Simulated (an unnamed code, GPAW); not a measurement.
# Accuracy in the optics of SnSe2 (model structure), part 2 of 2

How far do the settings move the optical read-outs of SnSe2 (model structure)? The cell was made here by substitution or stacking, whether or not such a phase is known. The cell is first relaxed with the unnamed code.

GPAW 26.7.0; DFT, revPBE, plane-wave PAW (GPAW data sets), scalar-relativistic, RPA, optical limit.

So far. Step 6 (Tetrahedron sum): The static polarisability goes from 4.58 to 4.65 Å. Step 7 (Broadening, 0.5 eV): The static polarisability goes from 4.58 to 4.47 Å.

**8. Fewer bands**

How many empty bands does the window need?

df.py

```python
from gpaw.response.df import DielectricFunction

df = DielectricFunction('full.gpw', frequencies={'type': 'nonlinear', 'domega0': 0.03, 'omega2': 8},
                        ecut=30,
                        eta=0.1,
                        nbands=26,
                        truncation='2D',
                        txt='df.txt')
for direction in ['x']:
    df.get_polarizability(xc='RPA', direction=direction, filename=f'df_{direction}.csv')
```

Run with:

```console
$ OMP_NUM_THREADS=1 python df.py
```

Numbers of over 12 decimals in the logs are rounded to 6 here.

Output:

```text
Using integrator: PointIntegrator
NonLinearFrequencyDescriptor(from 0.000 to 32.111 eV, 403 points)
Nonperiodic BCs:  [False False  True]
Using integrator: PointIntegrator
NonLinearFrequencyDescriptor(from 0.000 to 32.111 eV, 403 points)
Nonperiodic BCs:  [False False  True]

Calculating chi0 body with:
    Ground state adapter containing:
    Number of spins: 1
    Number of kpoints: 324
    Number of irreducible kpoints: 37
    Number of completely occupied states: 13
    Number of partially occupied states: 13

    Linear response parametrization:
    q_c: [0.0, 0.0, 0.0]
[...]
Calculating chi0 optical extensions with:
    Ground state adapter containing:
    Number of spins: 1
    Number of kpoints: 324
    Number of irreducible kpoints: 37
    Number of completely occupied states: 13
    Number of partially occupied states: 13

    Linear response parametrization:
    Number of frequency points: 403
    Planewave cutoff: 30.0
    Number of bands: 26
    Number of planewaves: 95
    Broadening (eta): 0.1
Integrating chi0 head and wings.

Symmetries of q_c:
    Direct symmetries (Uq -> q): 6
    Indirect symmetries (TUq -> q): 6
In total 12 allowed symmetries.

37 groups of equivalent kpoints. 88.580247% reduction.

Integral kind: spectral function wings
```

Read-outs, printed or worked out from the files:

```
static polarisability along x : 4.540 Å
```

The runs together. Table of absorbance of the free sheet by photon energy; read off at these points:

| photon energy (eV) | base run (%) | fewer bands (%) |
| --- | --- | --- |
| 0.00 | 0 | 0 |
| 0.50 | 0.0160 | 0.0159 |
| 1.00 | 0.107 | 0.106 |
| 1.50 | 0.854 | 0.852 |
| 2.00 | 2.83 | 2.81 |
| 2.50 | 4.60 | 4.57 |
| 3.00 | 8.97 | 8.85 |
| 3.26 | 16.4 | 16.3 |
| 3.50 | 11.0 | 10.9 |
| 4.00 | 11.3 | 11.3 |
| 4.50 | 16.4 | 16.2 |
| 4.65 | 17.5 | 17.4 |
| 5.00 | 12.5 | 12.4 |
| 5.50 | 11.0 | - |
| 6.00 | 12.5 | - |
| 6.28 | 15.4 | - |
| 6.50 | 10.8 | - |
| 7.00 | 6.77 | - |
| 7.50 | 4.14 | - |
| 8.00 | 5.11 | - |
| 8.39 | 9.18 | - |
| 8.50 | 8.93 | - |
| 9.00 | 7.74 | - |
| 9.50 | 7.63 | - |
| 10.00 | 4.43 | - |
| 10.50 | 4.18 | - |
| 11.00 | 4.60 | - |
| 11.50 | 4.88 | - |
| 12.00 | 3.81 | - |
| 12.50 | 4.04 | - |
| 13.00 | 3.07 | - |
| 13.50 | 3.68 | - |
| 14.00 | 3.62 | - |
| 14.50 | 3.73 | - |
| 15.00 | 3.47 | - |
| 15.50 | 3.12 | - |
| 16.00 | 2.46 | - |
| 16.50 | 2.01 | - |
| 17.00 | 1.95 | - |
| 17.50 | 2.51 | - |
| 18.00 | 2.46 | - |

The static polarisability goes from 4.58 to 4.54 Å.

**9. Coarser mesh, 12×12×1**

The spectrum is a sum over the zone, so the mesh is the first thing to converge.

This step: DFT, revPBE, plane-wave PAW (GPAW data sets), scalar-relativistic, bands at fixed density (GPAW 26.7.0).

nscf.py

```python
from ase.dft.bandgap import bandgap
from gpaw import GPAW, FermiDirac

calc = GPAW('gs.gpw').fixed_density(kpts={'size': (12, 12, 1), 'gamma': True}, nbands=59, convergence={'bands': 53},
                                    occupations=FermiDirac(0.001), txt='nscf.txt')
print('gap (eV)', bandgap(calc, output=None)[0])
print('direct gap (eV)', bandgap(calc, direct=True, output=None)[0])
print('top band over the Fermi level (eV)', min(calc.get_eigenvalues(kpt=k)[52] for k in range(len(calc.get_ibz_k_points()))) - calc.get_fermi_level())
calc.write('full.gpw', mode='all')
```

Run with:

```console
$ OMP_NUM_THREADS=1 python nscf.py
```

Output:

```text
Diagonalizing LCAO Hamiltonian
Converting LCAO to pw mode
convergence criteria:
- Maximum integral of absolute [eigenst]ate change: 4e-08 eV^2 / valence electron
maximum number of iterations: 150

SCF iterations
|iter     |      energy | eigst |  dens |
|iter:   1||             | +3.49 |       |
|iter:   2||             | +2.12 |       |
|iter:   3||             | +1.21 |       |
[...]
|iter:  14||             | -6.86 |       |
|iter:  15||             | -7.32 |       |
|iter:  16||             | -7.68c|       |
SCF steps: 16
  __  _  _
 | _ |_)|_||  |
 |__||  | ||/\| - 26.7.0

Versions:
  Python: 3.12.14
  ASE:    3.29.0
  Numpy:  2.5.5
  Scipy:  1.18.1
  Libxc:  7.0.0

Input parameters:
  mode=PW(ecut=400.0),
  convergence={'bands': 53},
  gpts=array([18, 18, 90]),
  kpts=MonkhorstPack(size=(12, 12, 1), gamma=True),
  maxiter=150,
  nbands=59,
  occupations=Occupations(name='fermi-dirac', width=0.001, fixmagmom=False),
  parallel={},
  xc=XC(name='revPBE')

--- standard output ---
gap (eV) 0.855577
direct gap (eV) 1.138364
top band over the Fermi level (eV) 18.112276
```

Numbers from this step:

| Quantity | Value |
| --- | --- |
| gap on the k-mesh | 0.8556 eV |

**10. Dielectric function on the coarser mesh, 12×12×1**

A change of the response mesh tests the sum over the zone.

This step: DFT, revPBE, plane-wave PAW (GPAW data sets), scalar-relativistic, RPA, optical limit (GPAW 26.7.0).

df.py: that of step 8 with these lines changed.

```diff
@@ -5,3 +5,3 @@
                         eta=0.1,
-                        nbands=26,
+                        nbands=53,
                         truncation='2D',
```

Run with:

```console
$ OMP_NUM_THREADS=1 python df.py
```

Output:

```text
Using integrator: PointIntegrator
NonLinearFrequencyDescriptor(from 0.000 to 41.700 eV, 441 points)
Nonperiodic BCs:  [False False  True]
Using integrator: PointIntegrator
NonLinearFrequencyDescriptor(from 0.000 to 41.700 eV, 441 points)
Nonperiodic BCs:  [False False  True]

Calculating chi0 body with:
    Ground state adapter containing:
    Number of spins: 1
    Number of kpoints: 144
    Number of irreducible kpoints: 19
    Number of completely occupied states: 13
    Number of partially occupied states: 13

    Linear response parametrization:
    q_c: [0.0, 0.0, 0.0]
[...]
Calculating chi0 optical extensions with:
    Ground state adapter containing:
    Number of spins: 1
    Number of kpoints: 144
    Number of irreducible kpoints: 19
    Number of completely occupied states: 13
    Number of partially occupied states: 13

    Linear response parametrization:
    Number of frequency points: 441
    Planewave cutoff: 30.0
    Number of bands: 53
    Number of planewaves: 95
    Broadening (eta): 0.1
Integrating chi0 head and wings.

Symmetries of q_c:
    Direct symmetries (Uq -> q): 6
    Indirect symmetries (TUq -> q): 6
In total 12 allowed symmetries.

19 groups of equivalent kpoints. 86.805556% reduction.

Integral kind: spectral function wings
```

Numbers from this step:

```
static polarisability along x : 4.605 Å
```

The sum runs over mesh points 0.15 Å⁻¹ apart with no interpolation, so peaks are partly noise of the mesh; over so small a direct gap single mesh points weigh heavily, so ε∞, n and their changes from run to run can be far off.

The absorbance of the free sheet has structure finer than the step of the table below, so its rows give means over 0.5 eV, whole bins alone (the curve runs from 0 to 18.0 eV). Peaks (eV: height): base run 3.26: 16.5, 4.65: 17.6, 6.28: 15.5, 8.39: 9.20; dielectric function on the coarser mesh, 12×12×1 3.51: 13.8, 4.47: 17.8, 6.33: 16.5, 8.45: 9.36.

The runs together. The absorbance of the free sheet by photon energy; means over each step:

| photon energy (eV) | base run (%) | dielectric function on the coarser mesh, 12×12×1 (%) |
| --- | --- | --- |
| 0.5 | 0.0183 | 0.0190 |
| 1.0 | 0.140 | 0.158 |
| 1.5 | 0.924 | 0.953 |
| 2.0 | 2.96 | 2.84 |
| 2.5 | 5.01 | 5.34 |
| 3.0 | 9.80 | 9.61 |
| 3.5 | 12.0 | 12.4 |
| 4.0 | 11.9 | 11.4 |
| 4.5 | 15.8 | 15.3 |
| 5.0 | 12.2 | 13.5 |
| 5.5 | 11.2 | 10.2 |
| 6.0 | 13.0 | 13.2 |
| 6.5 | 11.5 | 11.4 |
| 7.0 | 6.59 | 6.73 |
| 7.5 | 4.35 | 4.14 |
| 8.0 | 5.28 | 5.46 |
| 8.5 | 8.75 | 8.81 |
| 9.0 | 7.71 | 7.61 |
| 9.5 | 6.82 | 6.72 |
| 10.0 | 4.71 | 5.10 |
| 10.5 | 4.38 | 4.03 |
| 11.0 | 4.72 | 4.84 |
| 11.5 | 4.68 | 4.60 |
| 12.0 | 3.91 | 3.95 |
| 12.5 | 3.89 | 3.76 |
| 13.0 | 3.13 | 3.34 |
| 13.5 | 3.71 | 3.60 |
| 14.0 | 3.60 | 3.50 |
| 14.5 | 3.62 | 3.83 |
| 15.0 | 3.46 | 3.38 |
| 15.5 | 3.04 | 2.93 |
| 16.0 | 2.47 | 2.54 |
| 16.5 | 2.04 | 2.06 |
| 17.0 | 1.97 | 1.97 |
| 17.5 | 2.37 | 2.34 |

The static polarisability goes from 4.58 to 4.60 Å.

**11. Result**

Results by setting:

| no. | run | static polarisability along x (Å) |
| --- | --- | --- |
| 1 | dielectric function, RPA | 4.578 |
| 2 | tetrahedron sum | 4.647 |
| 3 | broadening, 0.5 eV | 4.474 |
| 4 | fewer bands | 4.540 |
| 5 | dielectric function on the coarser mesh, 12×12×1 | 4.605 |

**12. What came out**

```json
{
  "static polarisability along x": "4.58 Å"
}
```

**Reading.** The static polarisability moves most in “broadening, 0.5 eV” (-2 %) and “tetrahedron sum” (+2 %). It changes by under 1 % in “fewer bands” and “dielectric function on the coarser mesh, 12×12×1”. On the mesh the gap is 0.85 eV and the least direct gap 1.14 eV, so on this mesh the band edges lie at different points. Across the runs of step 11 the static polarisability along x runs from 4.47 Å (broadening, 0.5 eV) to 4.65 Å (tetrahedron sum). Excitons and phonon-assisted transitions are missing; revPBE gaps are as a rule too small, which pulls the onset down and the polarisability up. Spin-orbit coupling is left out although heavy atoms are present. The curves end at 18 eV, about where the summed bands run out. GPAW gives the polarisability directly, with the Coulomb interaction cut off across the sheet. In the base run the sum runs over mesh points 0.10 Å⁻¹ apart with no interpolation, so peaks are partly noise of the mesh; over so small a direct gap single mesh points weigh heavily, so ε∞, n and their changes from run to run can be far off.

[Machine, clock and banner lines and Python warnings are left out of the logs.]

[Logs are printed without paths, hosts, clocks, repeated set-up lines and the standing remarks that a program may print on its own settings, such as how far it seeks lower states.]

[Hosts, paths, dates, database ids (printed as entryN), source tags and the programs' standing remarks are cut or masked in the printed files.]
